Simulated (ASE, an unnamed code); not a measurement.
# How settings change the result for fluorite-type SrCl2, displaced supercell (96 atoms)

Aim: see how far forces, energy, pressure and gap of fluorite-type SrCl2, displaced supercell (96 atoms) move when the settings change, and what each change costs. A setting counts as converged where the r.m.s. difference of forces stays under 1 % of the r.m.s. force.

Main program and level: unnamed code; Kohn-Sham DFT, PBE, PAW (set soft_2), plane waves.

**1. The structure**

The cell holds 96 atoms: 32 Sr and 64 Cl. Its edges and angles: a = 13.953 Å, b = 13.953 Å, c = 13.953 Å, α = 90.0°, β = 90.0°, γ = 90.0°. It derives from SrCl2 (fluorite-type), repeated 2×2×2. Fluorite-type SrCl2 (a = 6.977 Å), 2 x 2 x 2 conventional cells; every coordinate displaced by a Gaussian of 0.07 Å.

Before any run, some limits are plain. Only the Γ point is sampled, in a cell whose shortest periodic width is 14 Å.

**2. Plane-wave single point**

This run is the reference for what follows, at a cutoff of 420 eV.

Contents of input.yaml:

```yaml
crystal:
  lattice:
    - [13.9534, 0.0, 0.0]
    - [0.0, 13.9534, 0.0]
    - [0.0, 0.0, 13.9534]
  atoms:
    - { symbol: Sr, position: [0.99823, 0.99743, 0.00942] }
    - { symbol: Cl, position: [0.1294, 0.12488, 0.12343] }
    - { symbol: Cl, position: [0.37375, 0.37198, 0.37901] }
    - { symbol: Sr, position: [0.99779, 0.25078, 0.24923] }
    - { symbol: Cl, position: [0.11442, 0.37374, 0.37589] }
    - { symbol: Cl, position: [0.37865, 0.12354, 0.12502] }
    - { symbol: Sr, position: [0.26058, 0.00088, 0.24487] }
    - { symbol: Cl, position: [0.37072, 0.12458, 0.36856] }
    - { symbol: Cl, position: [0.12817, 0.37392, 0.11905] }
    - { symbol: Sr, position: [0.25436, 0.25563, 0.00126] }
    - { symbol: Cl, position: [0.37949, 0.3624, 0.1277] }
    - { symbol: Cl, position: [0.12911, 0.12987, 0.36839] }
    - { symbol: Sr, position: [0.99489, 0.00823, 0.51404] }
    - { symbol: Cl, position: [0.12518, 0.12873, 0.62316] }
    - { symbol: Cl, position: [0.37452, 0.37908, 0.88924] }
    - { symbol: Sr, position: [0.00088, 0.2459, 0.75079] }
    - { symbol: Cl, position: [0.11612, 0.37161, 0.87602] }
    - { symbol: Cl, position: [0.3713, 0.12332, 0.62484] }
    - { symbol: Sr, position: [0.24616, 0.99492, 0.74948] }
    - { symbol: Cl, position: [0.37061, 0.12112, 0.88046] }
    - { symbol: Cl, position: [0.12864, 0.37788, 0.62626] }
    - { symbol: Sr, position: [0.25225, 0.25342, 0.49339] }
    - { symbol: Cl, position: [0.37518, 0.37549, 0.62349] }
    - { symbol: Cl, position: [0.1235, 0.11741, 0.8639] }
    - { symbol: Sr, position: [0.99816, 0.49931, 0.00304] }
    - { symbol: Cl, position: [0.12479, 0.62611, 0.11607] }
    - { symbol: Cl, position: [0.37552, 0.87189, 0.36813] }
    - { symbol: Sr, position: [0.9936, 0.74699, 0.24149] }
    - { symbol: Cl, position: [0.13425, 0.87819, 0.37406] }
    - { symbol: Cl, position: [0.37808, 0.62648, 0.12208] }
    - { symbol: Sr, position: [0.24854, 0.49107, 0.2468] }
    - { symbol: Cl, position: [0.37656, 0.62642, 0.37705] }
    - { symbol: Cl, position: [0.12528, 0.88242, 0.13058] }
    - { symbol: Sr, position: [0.25092, 0.76227, 0.00457] }
    - { symbol: Cl, position: [0.37134, 0.87755, 0.1262] }
    - { symbol: Cl, position: [0.13269, 0.62334, 0.38632] }
    - { symbol: Sr, position: [0.99516, 0.49503, 0.50781] }
    - { symbol: Cl, position: [0.13676, 0.62486, 0.6282] }
    - { symbol: Cl, position: [0.36817, 0.87681, 0.87732] }
    - { symbol: Sr, position: [0.00958, 0.7547, 0.74536] }
    - { symbol: Cl, position: [0.12006, 0.87284, 0.87681] }
    - { symbol: Cl, position: [0.37367, 0.62411, 0.62174] }
    - { symbol: Sr, position: [0.24704, 0.49483, 0.74943] }
    - { symbol: Cl, position: [0.37167, 0.61044, 0.8727] }
    - { symbol: Cl, position: [0.11892, 0.87258, 0.62808] }
    - { symbol: Sr, position: [0.2506, 0.74946, 0.49797] }
    - { symbol: Cl, position: [0.37851, 0.87472, 0.62473] }
    - { symbol: Cl, position: [0.11873, 0.62177, 0.88127] }
    - { symbol: Sr, position: [0.49956, 0.99943, 0.99842] }
    - { symbol: Cl, position: [0.62724, 0.12276, 0.13074] }
    - { symbol: Cl, position: [0.87647, 0.38374, 0.38126] }
    - { symbol: Sr, position: [0.49836, 0.25265, 0.24543] }
    - { symbol: Cl, position: [0.62364, 0.37115, 0.37522] }
    - { symbol: Cl, position: [0.87269, 0.13092, 0.12188] }
    - { symbol: Sr, position: [0.74761, 0.99435, 0.24885] }
    - { symbol: Cl, position: [0.87547, 0.12179, 0.3735] }
    - { symbol: Cl, position: [0.62882, 0.3674, 0.1246] }
    - { symbol: Sr, position: [0.75329, 0.25932, 0.00522] }
    - { symbol: Cl, position: [0.87249, 0.36829, 0.11949] }
    - { symbol: Cl, position: [0.62131, 0.12269, 0.36973] }
    - { symbol: Sr, position: [0.48333, 0.99745, 0.4996] }
    - { symbol: Cl, position: [0.62148, 0.1372, 0.61646] }
    - { symbol: Cl, position: [0.87409, 0.36994, 0.87146] }
    - { symbol: Sr, position: [0.49635, 0.25297, 0.74635] }
    - { symbol: Cl, position: [0.62573, 0.38155, 0.87606] }
    - { symbol: Cl, position: [0.88203, 0.12462, 0.62289] }
    - { symbol: Sr, position: [0.75404, 0.99785, 0.74777] }
    - { symbol: Cl, position: [0.87873, 0.12351, 0.88385] }
    - { symbol: Cl, position: [0.63216, 0.37883, 0.62095] }
    - { symbol: Sr, position: [0.74, 0.2473, 0.5013] }
    - { symbol: Cl, position: [0.86764, 0.37752, 0.62328] }
    - { symbol: Cl, position: [0.62189, 0.12422, 0.87449] }
    - { symbol: Sr, position: [0.49984, 0.49471, 0.00244] }
    - { symbol: Cl, position: [0.62151, 0.61518, 0.12371] }
    - { symbol: Cl, position: [0.87462, 0.86425, 0.3773] }
    - { symbol: Sr, position: [0.49714, 0.74995, 0.25322] }
    - { symbol: Cl, position: [0.62569, 0.88045, 0.38029] }
    - { symbol: Cl, position: [0.87123, 0.62146, 0.12184] }
    [... 12 atom lines left out ...]
    - { symbol: Sr, position: [0.74444, 0.49737, 0.75383] }
    - { symbol: Cl, position: [0.87352, 0.61679, 0.87436] }
    - { symbol: Cl, position: [0.62579, 0.87026, 0.62422] }
    - { symbol: Sr, position: [0.75527, 0.74688, 0.49857] }
    - { symbol: Cl, position: [0.87131, 0.88111, 0.61532] }
    - { symbol: Cl, position: [0.62885, 0.62266, 0.86702] }
kpoints:
  mp_grid: { grid: [1, 1, 1] }
hamiltonian:
  xc: pbe
scf:
  occupations: { method: fixed }
output:
  forces: true
  stress: true
  populations: true
  dos:
    method: { smearing: { sigma: 0.15 } }
    de: 0.1
    projected: { site_lists: { Cl: [Cl], Sr: [Sr] } }
  eigenvalues: true
  write_density: true
  write_potential: true
  volumetric_format: npy
  elf: true
```

Command:

```console
dft run input.yaml --threads 4 --pin off --max-ram 8192MiB --backend cpu --events-out ev --progress --plain --runs-dir out
```

Numbers of over 12 decimals in the logs are rounded to 6 here.

The program printed:

```text
Engine: dft, aarch64-unknown-linux-gnu
Pseudopotentials: kind: paw
Pseudopotential: Sr, paw, valence charge 10, recommended cutoff 420 eV (normal), Sr.paw
Pseudopotential: Cl, paw, valence charge 7, recommended cutoff 420 eV (normal), Cl.paw
[... 5 lines on functional and potentials left out ...]
Crystal: 96 atoms, lattice volume = 2716.690 Å³
Basis set: ecut = 420 eV, 52923 PW (Γ), exchange–correlation on 192×192×192 points (8 copies of the dense FFT grid, shifted against one another)
Bands: 480, of which v1, the nominal top of the filled ones, is band 384 counted from 1 (383 counted from 0)
Symmetry: 1 space group operations
Space group: P1 (ITA 1), of the structure as read, at distance tolerance 1.4e-4 Å
k-points: 1
[... 5 lines on functional and potentials left out ...]
Initial density: superposition of atomic densities (neutral atoms: chi_scale 0, normalization atom), corrected by the library's trained network
Initial wavefunctions: pseudopotential atomic-orbital guess
Functional: x = pbe(κ = 0.804, μ = 0.219515), c = pbe(β = 0.066725)
SCF iter   1: F=—  HF=-182740.213784 eV  |F-HF|=—  |Δ(HF+E_count)|=         —  Δρ=4.63e-4  dr2=1.72e-2  ethr=1.77e-3  ⟨swp⟩=6.0  Hψ=2049  notcnv=0  defer=92
preconditioner: auto → Resta (q_TF=auto, 2.210 Å⁻¹)  ε∞=2.8  [insulator: Δε(μ)=4.952 eV  Ē_g=14.071 eV  n_scr=484 (ndim 8)  ℏωp=18.9 eV  f_vac=0.090  ε∞_Penn≈2.8]
SCF iter   2: F=—  HF=-182740.228052 eV  |F-HF|=—  |Δ(HF+E_count)|=   1.43e-2  Δρ=2.38e-4  dr2=3.54e-3  ethr=2.24e-6  ⟨swp⟩=5.0  Hψ=1266  notcnv=0  defer=94
SCF iter   3: F=—  HF=-182740.229206 eV  |F-HF|=—  |Δ(HF+E_count)|=   1.15e-3  Δρ=8.70e-5  dr2=3.66e-4  ethr=4.61e-7  ⟨swp⟩=4.0  Hψ=668  notcnv=0  defer=94
SCF iter   4: F=—  HF=-182740.229479 eV  |F-HF|=—  |Δ(HF+E_count)|=   2.73e-4  Δρ=2.57e-5  dr2=2.82e-5  ethr=4.77e-8  ⟨swp⟩=2.0  Hψ=646  notcnv=0  defer=94
SCF iter   5: F=—  HF=-182740.232873 eV  |F-HF|=—  |Δ(HF+E_count)|=   3.39e-3  Δρ=7.54e-6  dr2=2.10e-6  ethr=3.67e-9  ⟨swp⟩=2.0  Hψ=855  notcnv=0  defer=94
SCF iter   6: F=—  HF=-182740.232875 eV  |F-HF|=—  |Δ(HF+E_count)|=   2.53e-6  Δρ=1.89e-6  dr2=1.38e-7  ethr=2.74e-10  ⟨swp⟩=2.0  Hψ=727  notcnv=0  defer=94
SCF iter   7: F=-182740.232875 eV  HF=-182740.232875 eV  |F-HF|=9.43e-9  |Δ(HF+E_count)|=   1.64e-7  Δρ=5.17e-7  dr2=9.44e-9  ethr=1.30e-11  ⟨swp⟩=30.0  Hψ=5734  notcnv=0
SCF 1 converged in 7 iterations: F = -182740.232875 eV  dr2 = 9.44e-9
  greatest PAW one-centre occupation: 0.987 electrons in one spin orbital (limit 2), on the Sr atom at site 90 (counted from 0), in its partial waves of l = 0
SCF converged after 7 iterations
Free energy (F): -182740.232875 eV
Harris-Foulkes:  -182740.232875 eV  (|F-HF|=9.43e-9)
Internal energy: -182740.232875 eV  (E = F + TS)
E sigma→0 (E₀):  -182740.232875 eV
Fermi energy:    3.394008 eV
--- Per-component energies (eV) ---
  E_band       = -4700.015987
  E_kinetic    = 18210.683404
  E_local      = -38049.902712  (includes V_loc(G=0)·N_el)
  E_nonlocal   = 8283.725427
  E_hartree    = 10512.015524
  E_xc         = -12454.899191
  E_vxc        = -13062.645010  (∫ρ·V_xc dr)
  E_paw        = -128428.200941  (= ΣΔE_a)
  E_vpaw       = -1105.913393  (= ΣTr[D̂ρ^β])
  E_aug_tail   = 0.005715  (compensation charges beyond the density's cutoff)
  E_ewald      = -40813.660101
  E_smearing   = -0.000000  (= −TS)
  E_closure    = -0.000000  (closes the sum)
  Σ components = -182740.232875   (vs F -182740.232875, Δ=0.00e0)
--- Forces (eV/Å), atoms counted from 1 ---
  atom   1  Sr     0.16304974     0.41129097    -0.42392581
  atom   2  Cl    -0.07904895     0.15058695    -0.12952666
  atom   3  Cl     0.02110927     0.24581322    -0.31100873
  atom   4  Sr     0.03624295    -0.22722066     0.09999930
  atom   5  Cl     0.37252822     0.12916128    -0.13656403
  atom   6  Cl     0.05461944     0.02314126    -0.16020709
  atom   7  Sr    -0.71915613     0.16169501     0.30441471
  atom   8  Cl     0.24123891     0.06313537     0.29821395
  atom   9  Cl    -0.09707170     0.09412274     0.30985444
  atom  10  Sr    -0.37222906    -0.56360654    -0.20652940
  atom  11  Cl    -0.24187922     0.65818287     0.03721942
  atom  12  Cl    -0.14672128    -0.08526750     0.15871832
  atom  13  Sr     0.62400305    -0.37854349    -1.13260948
  atom  14  Cl     0.18109605    -0.07007133    -0.11452396
[...]
atom  95  Cl     0.00371673    -0.16467181     0.52512626
  atom  96  Cl    -0.42348847     0.39654729     0.57732098
  max |Σ_I F_I| component: 1.77e-5 eV/Å
--- Stress (GPa, compression-positive) ---
        1.507463       0.068224      -0.019275
        0.068224       1.505579       0.033321
       -0.019275       0.033321       1.525801
  P = ⅓ Tr σ = 1.5129 GPa (15.129 kbar)
--- Band table (eV) ---
  k-point 0: bands = ["-30.1374", "-30.1346", "-30.0201", "-29.9736", [... 464 levels ...], "10.3089", "10.3174", "10.3202", "10.3321", "10.3466", "10.3588", "10.3617", "10.3801", "10.3886", "10.4101", "10.4318", "10.5523"]
--- Löwdin populations: 96 sites ---
  site symbol       q [e]
     0     Sr      8.3481
     1     Cl      7.7319
     2     Cl      7.7281
[...]
95     Cl      7.7298
  spilling = 0.008028 (of n_electrons = 768.000000)
```

It took 51 s on 4 threads of Arm Neoverse V2, shared host; peak memory 3.4 GiB.

Reading the cycles: dr2 is the Hartree energy of the density residual (eV), the measure of convergence; HF is the Harris–Foulkes estimate of the energy, which meets the free energy F at convergence.

Numbers from this run:

```yaml
free_energy: -182740.2329 eV
free_energy_per_atom: -1903.5441 eV/atom
scf_cycles: 7
pressure: 1.513 GPa
r_m_s_force_component: 0.3036 eV/Å
longest_force: 1.347 eV/Å
fermi_energy: 3.394 eV
spacing_of_highest_filled_and_lowest_empty_level: 4.995 eV
spilling_of_the_projection: 0.008028
```

The r.m.s. force component of 0.30 eV/Å and the pressure of 1.5 GPa set the scale for the differences below.

**3. Cutoff 500 eV**

A higher cutoff tests whether the basis of the reference is converged. It goes from 420 to 500 eV.

input.yaml, the sections that differ from step 2:

```yaml
output:
  forces: true
  stress: true
  populations: intrinsic
  dos:
    method: { smearing: { sigma: 0.08 } }
    de: 0.1
    projected: { site_lists: { Cl: [Cl], Sr: [Sr] } }
  eigenvalues: true
basis:
  ecutwfc: "500 eV"
# crystal, kpoints, hamiltonian, scf: as in step 2
```

The program printed:

```text
[...]
Crystal: 96 atoms, lattice volume = 2716.690 Å³
Basis set: ecut = 500 eV, 68891 PW (Γ), exchange–correlation on 216×216×216 points (8 copies of the dense FFT grid, shifted against one another)
Bands: 480, of which v1, the nominal top of the filled ones, is band 384 counted from 1 (383 counted from 0)
Symmetry: 1 space group operations
[...]
k-points: 1
[...]
SCF iter   1: F=—  HF=-182740.214534 eV  |F-HF|=—  |Δ(HF+E_count)|=         —  Δρ=4.67e-4  dr2=1.72e-2  ethr=1.77e-3  ⟨swp⟩=6.0  Hψ=2049  notcnv=0  defer=92
[...]
SCF iter   6: F=—  HF=-182740.238105 eV  |F-HF|=—  |Δ(HF+E_count)|=   2.42e-6  Δρ=1.94e-6  dr2=1.39e-7  ethr=2.71e-10  ⟨swp⟩=2.0  Hψ=772  notcnv=0  defer=94
SCF iter   7: F=-182740.238105 eV  HF=-182740.238105 eV  |F-HF|=8.56e-9  |Δ(HF+E_count)|=   1.65e-7  Δρ=5.17e-7  dr2=9.62e-9  ethr=1.30e-11  ⟨swp⟩=24.0  Hψ=3970  notcnv=0
SCF 1 converged in 7 iterations: F = -182740.238105 eV  dr2 = 9.62e-9
[...]
SCF converged after 7 iterations
Free energy (F): -182740.238105 eV
[...]
Internal energy: -182740.238105 eV  (E = F + TS)
E sigma→0 (E₀):  -182740.238105 eV
Fermi energy:    3.393982 eV
[...]
Σ components = -182740.238105   (vs F -182740.238105, Δ=0.00e0)
--- Forces (eV/Å), atoms counted from 1 ---
  atom   1  Sr     0.16303072     0.41124175    -0.42385673
  atom   2  Cl    -0.07904701     0.15058586    -0.12952698
  atom   3  Cl     0.02109012     0.24579487    -0.31099214
  atom   4  Sr     0.03624557    -0.22721117     0.09998991
[...]
atom  96  Cl    -0.42345824     0.39653238     0.57730779
  max |Σ_I F_I| component: 7.97e-6 eV/Å
--- Stress (GPa, compression-positive) ---
        1.507095       0.068210      -0.019262
        0.068210       1.505208       0.033315
       -0.019262       0.033315       1.525446
  P = ⅓ Tr σ = 1.5126 GPa (15.126 kbar)
--- Band table (eV) ---
[...]
--- intrinsic populations: 96 sites ---
  site symbol       q [e]
     0     Sr      8.3490
     1     Cl      7.8256
     2     Cl      7.8232
[...]
95     Cl      7.8289
  spilling = 0.000000 (of n_electrons = 768.000000)
```

Run time: 61 s. Hardware: 4 threads; peak memory 4.3 GiB; 4 min of CPU time.

Forces differ from the reference by 0.028 meV/Å r.m.s., 0.0092 % of their size, well within a tolerance of 1 %; the energy by -0.054 meV/atom.

**4. Cutoff 350 eV**

The basis is cut, and this run measures the price in accuracy. It goes from 420 to 350 eV.

input.yaml, the sections that differ from step 3:

```yaml
output:
  forces: true
  stress: true
  populations: true
  dos:
    method: { smearing: { sigma: 0.15 } }
    de: 0.1
    projected: { site_lists: { Cl: [Cl], Sr: [Sr] } }
  eigenvalues: true
basis:
  ecutwfc: "350 eV"
# crystal, kpoints, hamiltonian, scf: as in step 3
```

The program printed:

```text
Warning: basis.ecutwfc = 350 eV is below the records' recommended 420 eV, and the density's cutoff is lower with it unless basis.ecutrho_ratio is high enough to keep the records' density cutoff: compare with a run at a higher cutoff
[...]
Crystal: 96 atoms, lattice volume = 2716.690 Å³
Basis set: ecut = 350 eV, 40483 PW (Γ), exchange–correlation on 180×180×180 points (8 copies of the dense FFT grid, shifted against one another)
Bands: 480, of which v1, the nominal top of the filled ones, is band 384 counted from 1 (383 counted from 0)
Symmetry: 1 space group operations
[...]
k-points: 1
[...]
SCF iter   1: F=—  HF=-182740.156985 eV  |F-HF|=—  |Δ(HF+E_count)|=         —  Δρ=5.15e-4  dr2=1.74e-2  ethr=1.77e-3  ⟨swp⟩=6.0  Hψ=2048  notcnv=0  defer=93
[...]
SCF iter   6: F=—  HF=-182740.166932 eV  |F-HF|=—  |Δ(HF+E_count)|=   2.66e-6  Δρ=1.97e-6  dr2=1.52e-7  ethr=2.78e-10  ⟨swp⟩=2.0  Hψ=644  notcnv=0  defer=94
SCF iter   7: F=-182740.166932 eV  HF=-182740.166932 eV  |F-HF|=9.40e-9  |Δ(HF+E_count)|=   1.76e-7  Δρ=5.42e-7  dr2=1.00e-8  ethr=1.30e-11  ⟨swp⟩=22.0  Hψ=4102  notcnv=0
SCF 1 converged in 7 iterations: F = -182740.166932 eV  dr2 = 1.00e-8
[...]
SCF converged after 7 iterations
Free energy (F): -182740.166932 eV
[...]
Internal energy: -182740.166932 eV  (E = F + TS)
E sigma→0 (E₀):  -182740.166932 eV
Fermi energy:    3.394223 eV
[...]
Σ components = -182740.166932   (vs F -182740.166932, Δ=0.00e0)
--- Forces (eV/Å), atoms counted from 1 ---
  atom   1  Sr     0.16338198     0.41166236    -0.42439914
  atom   2  Cl    -0.07911056     0.15072208    -0.12950966
  atom   3  Cl     0.02138029     0.24614623    -0.31138280
  atom   4  Sr     0.03620209    -0.22718506     0.09979278
[...]
atom  96  Cl    -0.42404979     0.39684794     0.57771349
  max |Σ_I F_I| component: 5.87e-6 eV/Å
--- Stress (GPa, compression-positive) ---
        1.508950       0.068313      -0.019137
        0.068313       1.507039       0.033450
       -0.019137       0.033450       1.527348
  P = ⅓ Tr σ = 1.5144 GPa (15.144 kbar)
--- Band table (eV) ---
[...]
--- Löwdin populations: 96 sites ---
  site symbol       q [e]
     0     Sr      8.3481
     1     Cl      7.7319
     2     Cl      7.7281
[...]
95     Cl      7.7298
  spilling = 0.008027 (of n_electrons = 768.000000)
```

Elapsed: 36 s, on 4 threads; peak memory 2.8 GiB; 2.4 min of CPU time.

The program notes that the cutoff lies under the one recommended for these potentials.

Forces differ from the reference by 0.33 meV/Å r.m.s., 0.11 % of their size, well within a tolerance of 1 %; the energy by +0.69 meV/atom.

**5. Functional r2SCAN (500 eV)**

The meta-GGA r2SCAN uses the kinetic energy density as well as the density and its gradient. Besides, the cutoff goes from 420 to 500 eV.

This step: Kohn-Sham DFT, r2SCAN, PAW (set soft_2), plane waves (unnamed code).

input.yaml, the sections that differ from step 4:

```yaml
hamiltonian:
  xc: r2scan
output:
  forces: true
  stress: true
  populations: intrinsic
  dos:
    method: { smearing: { sigma: 0.1 } }
    de: 0.1
    projected: { site_lists: { Cl: [Cl], Sr: [Sr] } }
  eigenvalues: true
# crystal, kpoints, scf: as in step 4
# basis: removed
```

The program printed:

```text
[...]
Crystal: 96 atoms, lattice volume = 2716.690 Å³
Basis set: ecut = 500 eV, 68891 PW (Γ), exchange–correlation on 432×432×432 points (64 copies of the dense FFT grid, shifted against one another)
Bands: 480, of which v1, the nominal top of the filled ones, is band 384 counted from 1 (383 counted from 0)
Symmetry: 1 space group operations
[...]
k-points: 1
[...]
SCF iter   1: F=—  HF=-183378.282833 eV  |F-HF|=—  |Δ(HF+E_count)|=         —  Δρ=3.94e-3  dr2=2.50e-1  dr2_τ=2.74e-1  ethr=1.77e-3  ⟨swp⟩=6.0  Hψ=2108  notcnv=0  defer=93
[...]
SCF iter   6: F=—  HF=-183379.806115 eV  |F-HF|=—  |Δ(HF+E_count)|=   5.18e-3  Δρ=6.51e-6  dr2=1.37e-6  dr2_τ=6.38e-7  ethr=1.97e-9  ⟨swp⟩=2.0  Hψ=864  notcnv=0  defer=94
SCF iter   7: F=-183379.806116 eV  HF=-183379.806116 eV  |F-HF|=6.96e-8  |Δ(HF+E_count)|=   2.40e-7  Δρ=1.57e-6  dr2=9.66e-8  dr2_τ=2.55e-8  ethr=1.30e-11  ⟨swp⟩=24.0  Hψ=4535  notcnv=0
SCF 1 converged in 7 iterations: F = -183379.806116 eV  dr2 = 9.66e-8
[...]
SCF converged after 7 iterations
Free energy (F): -183379.806116 eV
[...]
Internal energy: -183379.806116 eV  (E = F + TS)
E sigma→0 (E₀):  -183379.806116 eV
Fermi energy:    3.032595 eV
[...]
Σ components = -183379.806116   (vs F -183379.806116, Δ=0.00e0)
--- Forces (eV/Å), atoms counted from 1 ---
  atom   1  Sr     0.17841744     0.43147245    -0.45604489
  atom   2  Cl    -0.08068932     0.15998478    -0.13659760
  atom   3  Cl     0.02954896     0.25949618    -0.32996619
  atom   4  Sr     0.03606000    -0.22945738     0.09454096
[...]
atom  96  Cl    -0.45277863     0.41502147     0.61290075
  max |Σ_I F_I| component: 2.68e-4 eV/Å
--- Stress (GPa, compression-positive) ---
        0.828139       0.072175      -0.018664
        0.072175       0.826426       0.036747
       -0.018664       0.036747       0.851474
  P = ⅓ Tr σ = 0.8353 GPa (8.353 kbar)
--- Band table (eV) ---
[...]
--- intrinsic populations: 96 sites ---
  site symbol       q [e]
     0     Sr      8.3362
     1     Cl      7.8324
     2     Cl      7.8297
[...]
95     Cl      7.8357
  spilling = -0.000000 (of n_electrons = 768.000000)
```

Elapsed: 1.8 min, on 4 threads; peak memory 7.3 GiB; 7 min of CPU time.

The program notes that it cut back its work space to fit the memory limit.

Forces differ from the reference by 20 meV/Å r.m.s., 6.7 % of their size; the pressure by -0.68 GPa and the gap by +0.59 eV. It took 1.8 min and 7 cycles; the reference's time can't be set against it, since the two runs asked for unlike analyses.

[end of part 1 of 2]

[Logs are printed without paths, hosts, clocks, repeated set-up lines and the standing remarks that a program may print on its own settings, such as how far it seeks lower states.]

[Hosts, paths, dates, database ids (printed as entryN), source tags and the programs' standing remarks are cut or masked in the printed files.]
